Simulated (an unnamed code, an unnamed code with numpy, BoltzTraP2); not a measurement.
**BaO2: polar coupling, polarons and model mobilities**

Wanted: Fröhlich constants, polaron energies and a first estimate of mobilities in BaO2. The cell was relaxed beforehand at this level; its volume lies 5.5 % under that of the starting entry.

Main program and level: unnamed code; DFT LDA, scalar-relativistic, plane waves, PAW.

**1. The starting structure**

Symmetry: I4/mmm, No. 139, tetragonal system. The conventional cell has a = 3.734 Å, b = 3.734 Å, c = 6.641 Å, α = 90.00°, β = 90.00°, γ = 90.00°. Nearest to Ba lie 10 O at 2.59 to 2.74 Å. Nearest to O lie 1 O at 1.45 Å and 5 Ba at 2.59 to 2.74 Å. Farther neighbours and most contacts between anions are not listed.

**2. Tight relaxation**

The runs that follow take small differences, which need a base closer to rest than an ordinary relaxation gives.

The input, input.yaml:

```yaml
crystal:
  lattice:
    - [-1.8669933818, 1.8669933818, 3.3202988003]
    - [1.8669933818, -1.8669933818, 3.3202988003]
    - [1.8669933818, 1.8669933818, -3.3202988003]
  atoms:
    - { symbol: Ba, position: [0.0, 0.0, 0.0] }
    - { symbol: O, position: [0.3907567404, 0.3907567404, 0.0] }
    - { symbol: O, position: [0.6092432596, 0.6092432596, 0.0] }
kpoints:
  mp_grid: { grid: [10, 10, 10] }
hamiltonian:
  xc: lda
scf:
  occupations: { method: fixed }
output:
  forces: true
  stress: true
  eigenvalues: true
relax:
  adjacent_minimum: "off"
  f_tol: 0.001
  max_steps: 60
  cell: { stress_tol: 0.01 }
```

Run with:

```console
dft run input.yaml --threads 2 --pin off --max-ram 5120MiB --backend cpu --events-out ev --progress --plain --runs-dir out
```

Numbers of over 12 decimals in the logs are rounded to 6 here.

The program printed:

```text
Engine: dft, aarch64-unknown-linux-gnu
Pseudopotentials: kind: paw
Pseudopotential: Ba, paw, valence charge 10, recommended cutoff 420 eV (normal), Ba.paw
Pseudopotential: O, paw, valence charge 6, recommended cutoff 420 eV (normal), O.paw
Functional definition: SPW92
  exchange = slater_x
  correlation = pw_c
Crystal: 3 atoms, lattice volume = 46.294 Å³
Basis set: ecut = 420 eV, 887 PW (Γ)
[...]
F+E_penalty+E_count = -6891.05053545 eV   max|allowed force component| = 1.588e-5 eV/Å   (the final SCF, on the basis selected at the relaxed cell)
  cell:  # Å, volume = 46.2849 Å³
    - [-1.866887, 1.866887, 3.320040]
    - [1.866887, -1.866887, 3.320040]
    - [1.866887, 1.866887, -3.320040]
  atoms:
    - { symbol: Ba, position: [0, 0, 0] }
    - { symbol: O, position: [0.390754, 0.390754, 0] }
    - { symbol: O, position: [0.609246, 0.609246, 0] }
[key lines of the parts left out:]
SCF converged after 6 iterations
Free energy (F): -6891.050535 eV
Fermi energy:    9.153546 eV
P = ⅓ Tr σ = 0.0005 GPa (0.005 kbar)
```

Elapsed: 19 s, on 2 threads of Arm Neoverse V2, shared host; peak memory 0.36 GiB; 37 s of CPU time.

Little changed from the start: no atom moved by 0.005 Å and no cell edge by 0.1 %.

Numbers from this step:

| Property | Result |
| --- | --- |
| free energy | -6891.0505 eV |
| pressure | 4.83e-4 GPa |
| energy per atom | -2297.0168 eV |
| volume per atom | 15.43 Å³ |
| VBM k | -0.5, -0.5, -0.5 |
| CBM k | -0.5, -0.5, -0.5 |
| gap on the ground-state mesh | 1.933 eV |
| direct gap on the ground-state mesh | 1.933 eV |

**3. Effective masses**

Central differences along 13 directions give the curvature at each extremum. Two step lengths are used, which the caption names.

The input, input.yaml:

```yaml
crystal:
  lattice:
    - [-1.8668872952, 1.8668872952, 3.3200396429]
    - [1.8668872952, -1.8668872952, 3.3200396429]
    - [1.8668872952, 1.8668872952, -3.3200396429]
  atoms:
    - { symbol: Ba, position: [0.0, 0.0, 0.0] }
    - { symbol: O, position: [0.3907543551, 0.3907543551, 0.0] }
    - { symbol: O, position: [0.6092456449, 0.6092456449, 0.0] }
kpoints:
  mp_grid: { grid: [10, 10, 10] }
hamiltonian:
  xc: lda
scf:
  occupations: { method: gaussian, width: 0.01 }
  n_extra_bands: 9
output:
  eigenvalues: true
  eigenstates:
    kpoints:
      - [-0.5, -0.5, -0.5]
      - [-0.502376995, -0.497623005, -0.497623005]
      - [-0.497623005, -0.502376995, -0.497623005]
      - [-0.495772794, -0.495772794, -0.504227206]
      - [-0.5, -0.5, -0.496638422]
      - [-0.503361578, -0.496638422, -0.5]
      - [-0.498691703, -0.495330125, -0.501308297]
      - [-0.504669875, -0.501308297, -0.495330125]
      [... 98 more points cut here ...]
checkpoint:
  read: start.run
  write: ck
  compress: false
  write_wavefunctions: false
  write_every: 100000
```

The program printed:

```text
[...]
Crystal: 3 atoms, lattice volume = 46.285 Å³
Basis set: ecut = 420 eV, 887 PW (Γ)
Bands: 20, of which v1, the nominal top of the filled ones, is band 11 counted from 1 (10 counted from 0)
Symmetry: 16 space group operations
[...]
k-points: 102 of 1000
[...]
--- Band table (eV; the first three rows and the last of 102) ---
  k-point 0: bands = [... 7 lower, 5.4124, 5.4124, 7.8463, 7.8463, 12.3721, 13.9354, 14.6295, 16.4368, ... 5 higher]
  k-point 1: bands = [... 7 lower, 4.9024, 5.4434, 7.7056, 8.0748, 12.8434, 14.5000, 14.5965, 16.1885, ... 5 higher]
  k-point 2: bands = [... 7 lower, 4.2783, 5.5467, 7.3645, 8.5771, 14.1323, 14.5114, 15.3924, 15.9276, ... 5 higher]
  k-point 101: bands = [... 7 lower, 5.5192, 5.5192, 9.1535, 9.1535, 11.0867, 13.8152, 15.3504, 17.3486, ... 5 higher]
[key lines of the parts left out:]
SCF converged after 7 iterations
Free energy (F): -6891.050535 eV
Fermi energy:    10.120128 eV
```

Wall time 3.6 s (2 threads); peak memory 0.35 GiB.

This step gave:

| Item | Value |
| --- | --- |
| gap | 1.933 eV |
| least direct gap at the extrema | 1.933 eV |

Principal masses from central differences at 0.008 and 0.03 1/Å; none where several bands meet, where no mass tensor could be fitted or where the gap at the point is too small for a parabola. Band extrema:

```
      band  point    k1    k2    k3  valleys in the zone  degeneracy  E - E_VBM (eV)  direct gap there (eV)  m1 (m_e)  m2 (m_e)  m3 (m_e)  DOS mass of one valley (m_e)  conductivity mass (m_e)  non-parabolicity (1/eV)
conduction      M  -0.5  -0.5  -0.5                    1           1           1.933                  1.933     0.418     0.418       1.5                         0.641                    0.551                        -
   valence      M  -0.5  -0.5  -0.5                    1           2               0                  1.933         -         -         -                             -                        -                        -
```

The refined gap is 1.933 eV, within a few meV of the value on the ground-state mesh. Spin–orbit coupling is left out, and with these heavy atoms it can move the edges and change the masses.

**4. Deformation potentials**

Levels of different cells share no zero. Differences between bands need none; single edges are taken against the potential at the nuclei.

This step: DFT LDA, scalar-relativistic, plane waves, PAW (unnamed code with numpy post-processing).

Numbers from this step:

```yaml
modulus_for_uniform_scaling_voigt: 91 GPa
conduction_volume_potential: 2.104 eV, from the electrostatic potential at the nuclei
valence_volume_potential: 1.841 eV, from the electrostatic potential at the nuclei
longitudinal_constants: 150.4, 150.4, 188.3 GPa, along x, y and z of the run's Cartesian frame, ions relaxed
effective_acoustic_potentials: 2.34, 2.42 eV, electrons and holes, as the scattering model takes them: the volume part, with a shear part where a uniaxial potential or b and d were obtained; below cubic symmetry the r.m.s. over the strain directions that were run, each counted once
bulk_modulus: 91 GPa
volume_deformation_potential_of_the_gap: 0.263 eV, dE_gap/dlnV
pressure_coefficient_of_the_gap: -3.5 meV/GPa
```

Central differences at +-0.005; hydro per unit volume strain; mean over a degenerate set; potential at the nuclei: smooth potential under a Gaussian of 0.2 Å, mean over atoms; neither reference gives absolute potentials. Deformation, by row:

```
strain        band  point  kx (Å⁻¹)  ky (Å⁻¹)  kz (Å⁻¹)  dE/d(strain), from the electrostatic potential at the nuclei (eV)  the same from the deepest semicore band (eV)  lowest branch less the mean (eV)  highest branch less the mean (eV)
 hydro  conduction      M         0         0    -0.946                                                              2.104                                             -                                 -                                  -
 hydro     valence      M         0         0    -0.946                                                              1.841                                             -                                 0                                  0
    xx  conduction      M         0         0    -0.946                                                              1.743                                             -                                 -                                  -
    xx     valence      M         0         0    -0.946                                                              3.167                                             -                            -1.089                              1.089
    zz  conduction      M         0         0    -0.946                                                              2.819                                             -                                 -                                  -
    zz     valence      M         0         0    -0.946                                                             -0.689                                             -                                 0                                  0
```

One per cent more volume, by uniform scaling, moves the gap of 1.93 eV by +3 meV.

**5. Linear response at Γ**

The response to fields and displacements at Γ gives ε∞, the Born charges and the optical modes.

This step: DFT LDA, scalar-relativistic, plane waves, PAW (unnamed code).

input.yaml, the sections that differ from step 3:

```yaml
scf:
  occupations: { method: fixed }
output:
  eigenvalues: true
phonons:
  method: dfpt
  dielectric: true
  rigid_motions: translations
# crystal, kpoints, hamiltonian: as in step 3
# checkpoint: removed
```

The program printed:

```text
[...]
Crystal: 3 atoms, lattice volume = 46.285 Å³
Basis set: ecut = 420 eV, 887 PW (Γ), exchange–correlation on 60×60×60 points (8 copies of the dense FFT grid, shifted against one another)
Bands: 15, of which v1, the nominal top of the filled ones, is band 11 counted from 1 (10 counted from 0)
Symmetry: 16 space group operations
k-points: 282 of 1000 (irreducible under 2 space group operations, time reversal used)
[...]
optical modes at Γ + LO–TO along q̂ = [1.0000, 0.0000, 0.0000]:
      ω (cm⁻¹)  modes    IR ((D/Å)²/amu)
[...]
optical modes at Γ + LO–TO along q̂ = [0.0000, 1.0000, 0.0000]:
      ω (cm⁻¹)  modes    IR ((D/Å)²/amu)
[...]
optical modes at Γ + LO–TO along q̂ = [0.0000, 0.0000, 1.0000]:
      ω (cm⁻¹)  modes    IR ((D/Å)²/amu)
        178.18      2            15.4546
        186.11      2             0.0000
        354.52      1             7.4563
        942.71      1             0.0000
[key lines of the parts left out:]
SCF converged after 8 iterations
Free energy (F): -6891.050537 eV
Fermi energy:    9.153544 eV
```

Run time: 70 s. Hardware: 2 threads; peak memory 1 GiB; 2.3 min of CPU time.

Numbers from this step:

- point group: 4/mmm

ε∞:

```
3.61 0.00 0.00
0.00 3.61 0.00
0.00 0.00 3.93
```

ε₀ (ions relaxed, fixed cell):

```
14.83  0.00  0.00
 0.00 14.83  0.00
 0.00  0.00 12.89
```

Born charge (rows field, columns displacement) (e), principal values of the symmetric part by kind of site:

```
atom  atoms with these values    low  middle   high   mean
 Ba1                        1   2.90    2.95   2.95   2.93
  O2                        2  -1.47   -1.47  -1.45  -1.47
```

In full for Ba1:

```
2.95 0.00 0.00
0.00 2.95 0.00
0.00 0.00 2.90
```

Transverse modes. Infrared lines, with heights relative to the strongest:

```
position (cm⁻¹)  label  IR intensity ((D/A)^2/amu), degenerate modes summed, relative
            178     Eu                                                            100
            186     Eg                                                            0.0
            196    A2u                                                             48
            943    A1g                                                            0.0
```

No LO-TO term; unit eigenvectors of the mass-weighted matrix. The modes at Γ (shares of kinetic energy by element, %):

```
mode  frequency (cm⁻¹)  symmetry  Ba %  O %
   1               0.0         -    81   19
   2               0.0         -    81   19
   3               0.0         -    81   19
   4             178.2        Eu    19   81
   5             178.2        Eu    19   81
   6             186.1        Eg     0  100
   7             186.1        Eg     0  100
   8             195.9       A2u    19   81
   9             942.7       A1g     0  100
```

Displacements in mode 4 (178.2 cm⁻¹), the largest set to 1:
```
Ba1 -0.23  0.00  0.00
O2   1.00  0.00  0.00
O3   1.00  0.00  0.00
```

Displacements in mode 9 (942.7 cm⁻¹), the largest set to 1:
```
Ba1  0.00  0.00  0.00
O2   0.00  0.00  1.00
O3   0.00  0.00 -1.00
```

The ions raise the dielectric constant from 3.72 to 14.2, as means over the axes. At Γ itself the modes leave out the LO-TO term; with it the longitudinal polar modes lie above their transverse partners.

**6. Polaron and mobility models**

The masses and dielectric data now enter closed formulas: Feynman's polaron for polar coupling, and, with the potentials and the stiffness, relaxation times for acoustic, polar and impurity scattering.

This step: DFT LDA, scalar-relativistic, plane waves, PAW (unnamed code with numpy post-processing).

Numbers from this step:

```yaml
electron_hydrogenic_level: 37.3 meV, effective-mass donor or acceptor, conductivity mass and static constant
electron_bohr_radius: 13.6 Å
```

Parabolic valleys; elastic rates added, polar scattering with in-scattering (Rode's ladder). Electrons at 300 K, model:

```
n = N_ionised (cm^-3)  mobility (cm²/Vs)  |S| (uV/K)  conductivity (S/cm)  power factor (uW/cm K²)
              1.00e15               36.2         984              0.00581                  0.00562
              1.00e16               36.1         785               0.0579                   0.0357
              1.00e17               35.5         588                0.568                    0.197
              1.00e18               32.6         395                 5.23                    0.814
              1.00e19               26.3         214                 42.2                     1.92
              1.00e20               25.6          82                  411                     2.76
```

Isotropic Froehlich model, one effective LO mode; binding, v, w, mass and radius near 0 K, while the mobility takes v and w at 300 K. Polarons, by row:

```
 carrier  Froehlich alpha  alpha hw (meV)  Feynman binding energy (meV)     v     w  model mass v²/w² (band masses)  radius (Å)  Hellwarth mobility at 300 K (cm²/Vs)
electron             2.78             124                           129  3.34  2.54                            1.72        16.9                                  13.6
    hole             6.54             291                           334  5.28  1.67                            9.99         3.9                                 0.405
```

300 K, model. Mobility, electron, mobility against carriers:

```
carriers (cm^-3)  mobility, electron, mobility (cm²/Vs)
          1.0e15                                   36.2
          1.0e16                                   36.1
          1.0e17                                   35.5
          1.0e18                                   32.6
          1.0e19                                   26.3
          1.0e20                                   25.6
```

Models at n = N_ionised = 1e16 cm^-3; no intervalley or optical deformation scattering. The electron mobility by temperature; values in cm²/Vs:

```
temperature (K)  Hellwarth polaron  acoustic  polar optical  impurity  total
            100                200     33400           1720     15600   1350
            150               49.2     18200            278     25200    264
            200               25.3     11800            103     35900    101
            300               13.6      6430           36.5     59500   36.1
            400               10.2      4180           21.8     85700   21.6
            500               8.59      2990           16.2     1.1e5   16.1
            700               7.04      1800           11.8     1.8e5   11.7
```

Models at n = N_ionised = 1e16 cm^-3; no intervalley or optical deformation scattering. Hole mobility, Hellwarth polaron against temperature:

```
temperature (K)  hole mobility, Hellwarth polaron (cm²/Vs)
            100                                       8.21
            150                                       1.82
            200                                      0.833
            300                                      0.405
            400                                      0.313
            500                                      0.284
            700                                       0.27
```

Formulas: α = (e²/4πε₀ħ)(1/ε∞ − 1/ε₀)√(m/2ħω) with the density-of-states mass of one valley; Feynman's variational v and w at temperature (Ōsaka), with Hellwarth's mobility on the conductivity mass; acoustic rate ∝ D² kT g(E)/C; Brooks–Herring impurities; elastic rates added at each energy, and the polar term solved with its in-scattering on Rode's ladder of energies E ± ħω; hydrogenic level 13.6 eV · m/ε₀² on the conductivity mass. The relaxation-time rows were computed again from the same inputs, since a first pass had left out the in-scattering and read low.

The models took:

| Quantity | Value |
| --- | --- |
| masses from | DFT LDA, scalar-relativistic, plane waves, PAW  |
| coupling from | DFT LDA, scalar-relativistic, plane waves, PAW  |
| ε∞ | 3.719  |
| ε static | 14.18  |
| LO energy | 44.49 meV, effective (Hellwarth-Biaggio B) |
| longitudinal modulus | 163 GPa |
| potential reference | electrostatic potential at the nuclei  |
| electron DOS mass | 0.641 m_e, one valley and band |
| electron conductivity mass | 0.551 m_e |
| electron valleys or bands | 1  |
| electron deformation potential | 2.34 eV (0.5 at least) |
| hole DOS mass | 3.56 m_e, one valley and band |
| hole conductivity mass | 2.57 m_e |
| hole valleys or bands | 2  |

**7. Results**

```yaml
electron_polaron: α = 2.78, binding 129 meV, Hellwarth mobility (polar modes) 13.6 cm²/Vs at 300 K
hole_polaron: α = 6.54, binding 334 meV, Hellwarth mobility (polar modes) 0.405 cm²/Vs at 300 K
electron_mobility_model_300_k_1e17_cm_minus3: 35.5 cm²/Vs
electron_hydrogenic_level: 37.3 meV, effective-mass donor or acceptor, conductivity mass and static constant
electron_bohr_radius: 13.6 Å
```

In words: The relaxation-time mobilities include in-scattering, computed again from the inputs after a first pass without it. The electron couples with intermediate strength, and forms a large polaron of raised mass. The hole couples strongly (α over 6): the continuum model fails near the lattice spacing, and a small polaron is likely. No relaxation-time mobility is given for the hole: its polar coupling is too strong for a scattering picture. The continuum model cannot tell whether a carrier traps itself on a few atoms, as holes do in many halides and oxides. Two models stand side by side: the polaron model dresses the carrier and counts polar modes alone, while the relaxation-time model keeps the bare mass and adds acoustic and impurity scattering, so their mobilities need not agree. Hellwarth's formula also reads low where kT is well under the phonon energy, by about 3kT/2ħω. For electrons at 300 K and 1e16 cm⁻³ the polar optical scattering limits the model's mobility. The masses differ strongly by direction, which one averaged mobility hides. These are closed-form models on parabolic, isotropic bands, good for trends. They leave out intervalley, optical deformation and piezoelectric scattering, so where polar coupling is weak the mobilities can be several times too high, for holes up to ten times. Semilocal functionals usually give gaps that are too small, and light masses that are too light along with them. Spin–orbit coupling is left out, which can shift and split bands of the heavier elements. Heavy hole masses rest on level differences of a few meV, which the changing plane-wave count disturbs at this cutoff; they can be off by a quarter. Below cubic symmetry pressure strains the axes unequally, so the pressure coefficient is built from the potentials along the axes and differs from −a/B.

[Launcher and loader lines and one remark on files are left out of these logs.]

[Logs are printed without paths, hosts, clocks, repeated set-up lines and the standing remarks that a program may print on its own settings, such as how far it seeks lower states.]

[Hosts, paths, dates, database ids (printed as entryN), source tags and the programs' standing remarks are cut or masked in the printed files.]
